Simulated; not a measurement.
**BeTe: optical spectrum from first principles**

What colour and refractive index does BeTe have at this level of theory? The cell comes from an older database entry, whose edges can differ from later determinations, mostly by under a per cent.

Calculated with an electronic-structure code; DFT, PBE, plane-wave PAW, default files, scalar-relativistic, independent-particle optical response without local fields.

The database entry behind the starting cell differs from later determinations by our own check (an axis about 1.5 % short against later determinations), so it need not match the best structure at ambient conditions.

## Step 1: The starting structure

It takes space group F-43m (No. 216, cubic). The conventional cell has a = 5.540 Å, b = 5.540 Å, c = 5.540 Å, α = 90.00°, β = 90.00°, γ = 90.00°. Nearest to Te lie 4 Be at 2.40 Å. Be has 4 Te at 2.40 Å nearest. Farther neighbours and most contacts between anions are not listed.

Coordinates:

```cif
data_structure
_symmetry_space_group_name_H-M 'P 1'
_symmetry_Int_Tables_number 1
_cell_length_a 3.9174
_cell_length_b 3.9174
_cell_length_c 3.9174
_cell_angle_alpha 60.000
_cell_angle_beta 60.000
_cell_angle_gamma 60.000
_cell_volume 42.51
loop_
_atom_site_label
_atom_site_type_symbol
_atom_site_fract_x
_atom_site_fract_y
_atom_site_fract_z
_atom_site_occupancy
Te1 Te 0.75000 0.75000 0.75000 1
Be2 Be 0.00000 0.00000 0.00000 1
```

## Step 2: Ground state and bands

The self-consistent density comes first; it also tells whether there is a gap, which decides the occupations and the need for a Drude term.

This step: DFT, PBE, plane-wave PAW, default files, scalar-relativistic, ground state.

Input file input.yaml:

```yaml
crystal:
  lattice:
    - [0.0, 2.77, 2.77]
    - [2.77, 0.0, 2.77]
    - [2.77, 2.77, 0.0]
  atoms:
    - { symbol: Te, position: [0.75, 0.75, 0.75] }
    - { symbol: Be, position: [0.0, 0.0, 0.0] }
kpoints:
  mp_grid: { grid: [7, 7, 7] }
  band_path:
    path:
      - [[0.0, 0.0, 0.0], [0.5, 0.0, 0.5], [0.5, 0.25, 0.75], [0.375, 0.375, 0.75], [0.0, 0.0, 0.0], [0.5, 0.5, 0.5], [0.625, 0.25, 0.625], [0.5, 0.25, 0.75], [0.5, 0.5, 0.5], [0.375, 0.375, 0.75]]
      - [[0.625, 0.25, 0.625], [0.5, 0.0, 0.5]]
    npoints: 6
scf:
  occupations: { method: fermi_dirac, width: 0.05 }
  n_extra_bands: 6
hamiltonian:
  xc: pbe
  pseudopotentials: { kind: paw }
output:
  forces: true
  stress: true
  populations: true
  write_bands: true
  write_density: true
  write_potential: true
  elf: true
  volumetric_format: npy
```

The run is started by

```console
$ dft run input.yaml --threads 4 --pin off --max-ram 8192MiB --backend cpu --events-out ev --progress --plain --runs-dir out
```

Numbers of over 12 decimals in the logs are rounded to 6 here.

The log of the run:

```text
scf.n_extra_bands = 6 over 9 filled bands (N_el = 18.0): the run solves 15 bands
Engine: dft, x86_64-unknown-linux-gnu
Pseudopotentials: kind: paw
Pseudopotential: Te, paw, valence charge 16, recommended cutoff 420 eV (normal), Te.paw
Pseudopotential: Be, paw, valence charge 2, recommended cutoff 420 eV (normal), Be.paw
Functional definition: PBE
  parameter kappa = 0.804
  parameter beta = 0.066725
  exchange = pbe_x(kappa = kappa, mu = beta*pi^2/3)
  correlation = pbe_c(beta = beta)
Crystal: 2 atoms, lattice volume = 42.508 Å³
Basis set: ecut = 420 eV, 869 PW (Γ), exchange–correlation on 54×54×54 points (8 copies of the dense FFT grid, shifted against one another)
Bands: 15, of which v1, the nominal top of the filled ones, is band 9 counted from 1 (8 counted from 0)
Symmetry: 24 space group operations
Space group: F-43m (ITA 216), of the structure as read, at distance tolerance 3.5e-5 Å
k-points: 20 of 343 (time reversal used)
Non-local potential: Te, projectors of the file, l = 0: 2, l = 1: 2, l = 2: 2, l = 3: 2
Non-local potential: Be, projectors of the file, l = 0: 2, l = 1: 2, l = 2: 1
PAW form: soft (Blöchl's): semilocal exchange-correlation on the pseudo side does not see the compensation charge
PAW one-centre angular grid: Te, 590 points (default); XC on 64 Gauss nodes
PAW one-centre angular grid: Be, 110 points (default); XC on 64 Gauss nodes
Initial density: superposition of atomic densities (neutral atoms: chi_scale 0, normalization atom), corrected by the library's trained network
Initial wavefunctions: pseudopotential atomic-orbital guess
Functional: x = pbe(κ = 0.804, μ = 0.219515), c = pbe(β = 0.066725)
SCF iter   1: F=—  HF=-7073.406530 eV  |F-HF|=—  |Δ(HF+E_count)|=         —  Δρ=5.82e-4  dr2=1.33e-4  ethr=1.77e-3  ⟨swp⟩=6.3  Hψ=1853  notcnv=0  defer=2
preconditioner: auto → none  [insulator: Δε(μ)=1.926 eV  Ē_g=12.190 eV  σ=0.050 eV  W_gap=1.00  n_scr=14 (ndim 8)  ℏωp=16.1 eV  f_vac=0.007  D(μ)=0.00/eV (n_scr^D=0)  ε∞_Penn≈2.7]
SCF iter   2: F=—  HF=-7073.406457 eV  |F-HF|=—  |Δ(HF+E_count)|=   7.34e-5  Δρ=4.85e-4  dr2=1.52e-4  ethr=7.38e-7  ⟨swp⟩=2.3  Hψ=660  notcnv=0  defer=6
SCF iter   3: F=—  HF=-7073.406413 eV  |F-HF|=—  |Δ(HF+E_count)|=   4.40e-5  Δρ=2.51e-4  dr2=3.08e-5  ethr=7.38e-7  ⟨swp⟩=2.0  Hψ=444  notcnv=0  defer=6
SCF iter   4: F=—  HF=-7073.406441 eV  |F-HF|=—  |Δ(HF+E_count)|=   2.86e-5  Δρ=4.46e-5  dr2=1.02e-6  ethr=1.71e-7  ⟨swp⟩=2.0  Hψ=444  notcnv=0  defer=6
SCF iter   5: F=—  HF=-7073.406442 eV  |F-HF|=—  |Δ(HF+E_count)|=   2.84e-7  Δρ=2.99e-5  dr2=5.73e-7  ethr=5.64e-9  ⟨swp⟩=1.9  Hψ=306  notcnv=0  defer=6
SCF iter   6: F=—  HF=-7073.406441 eV  |F-HF|=—  |Δ(HF+E_count)|=   2.13e-7  Δρ=1.40e-5  dr2=1.21e-7  ethr=3.19e-9  ⟨swp⟩=2.0  Hψ=444  notcnv=0  defer=6
SCF iter   7: F=-7073.406441 eV  HF=-7073.406441 eV  |F-HF|=1.43e-8  |Δ(HF+E_count)|=   5.54e-8  Δρ=4.67e-6  dr2=1.34e-8  ethr=5.56e-10  ⟨swp⟩=11.6  Hψ=1800  notcnv=0
SCF 1 converged in 7 iterations: F = -7073.406441 eV  dr2 = 1.34e-8
  greatest PAW one-centre occupation: 0.998 electrons in one spin orbital (limit 2), on the Te atom at site 0 (counted from 0), in its partial waves of l = 2
NSCF: frozen V_eff on 62 k-points
SCF converged after 7 iterations
Free energy (F): -7073.406441 eV
Harris-Foulkes:  -7073.406441 eV  (|F-HF|=1.43e-8)
Internal energy: -7073.406441 eV  (E = F + TS)
E sigma→0 (E₀):  -7073.406441 eV
Fermi energy:    9.039256 eV
--- Per-component energies (eV) ---
  E_band       = -258.262950
  E_kinetic    = 201.207764
  E_local      = -1327.274342  (includes V_loc(G=0)·N_el)
  E_nonlocal   = -304.904015
  E_hartree    = 840.276846
  E_xc         = -143.945050
  E_vxc        = -124.907480  (∫ρ·V_xc dr)
  E_paw        = -4722.851639  (= ΣΔE_a)
  E_vpaw       = -382.933489  (= ΣTr[D̂ρ^β])
  E_aug_tail   = -0.000212  (compensation charges beyond the density's cutoff)
  E_ewald      = -1615.915793
  E_smearing   = -0.000000  (= −TS)
  E_closure    = -0.000000  (closes the sum)
  Σ components = -7073.406441   (vs F -7073.406441, Δ=0.00e0)
--- Forces (eV/Å), atoms counted from 1 ---
  atom   1  Te    -0.00000000     0.00000000     0.00000000
  atom   2  Be    -0.00000000    -0.00000000    -0.00000000
  max |Σ_I F_I| component: 2.82e-16 eV/Å
--- Stress (GPa, compression-positive) ---
        4.288662      -0.000000      -0.000000
        0.000000       4.288662       0.000000
       -0.000000       0.000000       4.288662
  P = ⅓ Tr σ = 4.2887 GPa (42.887 kbar)
--- Band table (eV; the first three rows and the last of 20) ---
  k-point 0: bands = [... 5 lower, -4.5407, 8.0937, 8.0937, 8.0937, 11.6793, 11.6793, 11.6793, 12.2879, ... 2 higher]
  k-point 1: bands = [... 5 lower, -4.3351, 6.4142, 7.7720, 7.7720, 11.7027, 12.1392, 12.1392, 13.8002, ... 2 higher]
  k-point 2: bands = [... 5 lower, -3.7821, 4.0587, 7.2436, 7.2436, 11.4804, 12.6850, 12.6850, 15.7389, ... 2 higher]
  k-point 19: bands = [... 5 lower, -2.5448, 3.2429, 3.9558, 5.1947, 12.0524, 14.1308, 14.5039, 15.0817, ... 2 higher]
--- Löwdin populations: 2 sites ---
  site symbol       q [e]
     0     Te     16.9067
     1     Be      0.6902
  spilling = 0.022394 (of n_electrons = 18.000000)
```

Elapsed: 0.65 s, on 4 threads of AMD EPYC 9R14 (Zen 4), shared host; peak memory 0.4 GiB; 1.9 s of CPU time.

This step gave:

| Quantity | Value |
| --- | --- |
| free energy | -7073.4064 eV |
| Fermi energy | 9.039 eV |
| gap by band count | 1.925 eV |
| electrons | 18 |
| symmetry operations | 24 |
| pressure | 4.289 GPa |
| gap on the k-mesh | 1.925 eV |
| volume | 42.51 Å³ |
| gap on the path | 1.863 eV |
| least direct gap on the path | 3.586 eV |

There is a gap, 1.86 eV on the path, so no carriers' term is needed. The cell is left with a pressure of 4.3 GPa, as it stands unrelaxed at this level.

Electronic bands along the path, in eV, zero at the Fermi level; v1 is the highest filled band, c1 the lowest empty one:

| point | v4 | v3 | v2 | v1 | c1 | c2 | c3 | c4 |
| --- | --- | --- | --- | --- | --- | --- | --- | --- |
| Γ | -13.58 | -0.95 | -0.95 | -0.95 | 2.64 | 2.64 | 2.64 | 3.25 |
| halfway | -12.78 | -3.94 | -2.75 | -2.75 | 1.59 | 3.49 | 5.66 | 5.66 |
| X | -11.57 | -6.32 | -3.77 | -3.77 | 0.92 | 1.67 | 9.12 | 9.12 |
| halfway | -11.55 | -6.11 | -4.29 | -4.11 | 2.02 | 2.67 | 7.57 | 7.75 |
| W | -11.53 | -5.74 | -4.90 | -4.39 | 4.39 | 4.59 | 4.73 | 5.46 |
| halfway | -11.57 | -5.86 | -5.01 | -3.85 | 2.63 | 4.47 | 6.07 | 6.54 |
| K | -11.59 | -5.94 | -5.10 | -3.34 | 1.70 | 4.38 | 7.15 | 7.52 |
| halfway | -12.71 | -4.64 | -3.37 | -1.67 | 3.21 | 3.75 | 4.38 | 5.49 |
| Γ | -13.58 | -0.95 | -0.95 | -0.95 | 2.64 | 2.64 | 2.64 | 3.25 |
| halfway | -12.98 | -4.43 | -1.67 | -1.67 | 2.50 | 3.57 | 3.57 | 6.35 |
| L | -12.11 | -6.80 | -2.16 | -2.16 | 2.28 | 3.65 | 3.65 | 6.86 |
| halfway | -11.91 | -6.46 | -3.78 | -2.67 | 2.47 | 4.61 | 4.91 | 6.93 |
| U | -11.59 | -5.94 | -5.10 | -3.34 | 1.70 | 4.38 | 7.15 | 7.52 |
| halfway | -11.57 | -5.86 | -5.01 | -3.85 | 2.63 | 4.47 | 6.07 | 6.54 |
| W | -11.53 | -5.74 | -4.90 | -4.39 | 4.39 | 4.59 | 4.73 | 5.46 |
| halfway | -11.85 | -6.35 | -4.02 | -2.99 | 3.26 | 3.52 | 5.91 | 7.00 |
| L | -12.11 | -6.80 | -2.16 | -2.16 | 2.28 | 3.65 | 3.65 | 6.86 |
| halfway | -11.91 | -6.46 | -3.78 | -2.67 | 2.47 | 4.61 | 4.91 | 6.93 |
| K | -11.59 | -5.94 | -5.10 | -3.34 | 1.70 | 4.38 | 7.15 | 7.52 |
| jump to U | -11.59 | -5.94 | -5.10 | -3.34 | 1.70 | 4.38 | 7.15 | 7.52 |
| halfway | -11.56 | -6.21 | -4.31 | -3.66 | 1.27 | 2.37 | 8.46 | 8.56 |
| X | -11.57 | -6.32 | -3.77 | -3.77 | 0.92 | 1.67 | 9.12 | 9.12 |

The electronic bands as a text plot (rows in eV, shown from -8.9 to 6.9 only):

```
    6.6 |           +  +  +           ++++    + +   +   +
    5.9 |    +       +++  +++                +   + +++      +
    5.3 |            ++    +++++    ++        +  +++
    4.6 |  ++         ++++ ++++             +  +++++  +    + +
    3.9 | +          ++      ++ ++ +   +++++       ++  ++++   +
    3.3 |++  +      ++       ++++++ +++   +      +  ++++ +
    2.6 |++   ++    +  +   ++   +++++++++ +++          + +++   +
    2.0 |  ++   ++++    +++              +   ++++       +   ++  +
    1.3 |    ++++ ++                                          +++
    0.6 |        +
    0.0 |
   -0.7 |*                      ***
   -1.3 | *                  ***** ****
   -2.0 |  **              **  ***     ****            ***
   -2.7 |  ***            *               ****       *** ****
   -3.3 |     ***       **   ***    **     *  ***   * *   *  **
   -4.0 |    *   **** **                    *    * * *     *   **
   -4.6 |           ***    ****       *      *   ****       * *
   -5.3 |     **       ******          *      ***            *
   -6.0 |       * *********                  ********       ****
   -6.6 |        *                      *****        *******    *
   -7.3 |
   -8.0 |
   -8.6 |
         Γ       X    W  K        Γ      L     U  W     L   K|U X
```

ELF in the ac plane of a cell with a along [110], b along [-110] and c along [001] of the cube at fractional y = 0.000, with atoms of Te and Be within 0.2 Å of it. It is the smooth field of the valence electrons, not physical close to the nuclei.

Ten even steps from '_' (0.01) to '@' (0.85), each cell a mean:
```
__..--============::____..--============::__
::::::..........::::::::::::..........::::::
==--::..________..::====--::..________..::==
--::..____________::::--::..____________::::
....________________......________________..
____________________________________________
______..--==--::____________..--==--::______
____::==******++--..______::==******++--..__
__..==****++++**++--____..==****++++**++--__
..--**++==::--++**++....--**++==::--++**++..
::++**++..____--****--::++**++..____--****--
==##%%++..____--##%%++==##%%++..____--##%%++
==%%@@##==::--++%%@@**==%%@@##==::--++%%@@**
..**@@@@**++**%%@@%%--..**@@@@**++**%%@@%%--
__::##%%######%%%%==____::##%%######%%%%==__
```

Valence density in the ac plane of a cell with a along [110], b along [-110] and c along [001] of the cube at fractional y = 0.000, with atoms of Te and Be within 0.2 Å of it. It is the smooth field of the valence electrons, not physical close to the nuclei.

Values in e/Å³, 8 rows by 16 columns, each cell a mean:
```
 0  0  0  0  0  0  0  0  0  0  0  0  0  0  0  0
 0  0  0  0  0  0  0  0  0  0  0  0  0  0  0  0
 0  0  0  0  0  0  0  0  0  0  0  0  0  0  0  0
 0  0  0  0  0  0  0  0  0  0  0  0  0  0  0  0
 0  0  0  1  1  0  0  0  0  0  0  1  1  0  0  0
 0  0  1  8 10  2  0  0  0  0  1  8 10  2  0  0
 0  0  1  6  8  2  0  0  0  0  1  6  8  2  0  0
 0  0  0  0  1  0  0  0  0  0  0  0  1  0  0  0
```

(Part 1 of 2 ends here.)

[Logs are printed without paths, hosts, clocks, repeated set-up lines and the standing remarks that a program may print on its own settings, such as how far it seeks lower states.]

[Hosts, paths, dates, database ids (printed as entryN), source tags and the programs' standing remarks are cut or masked in the printed files.]
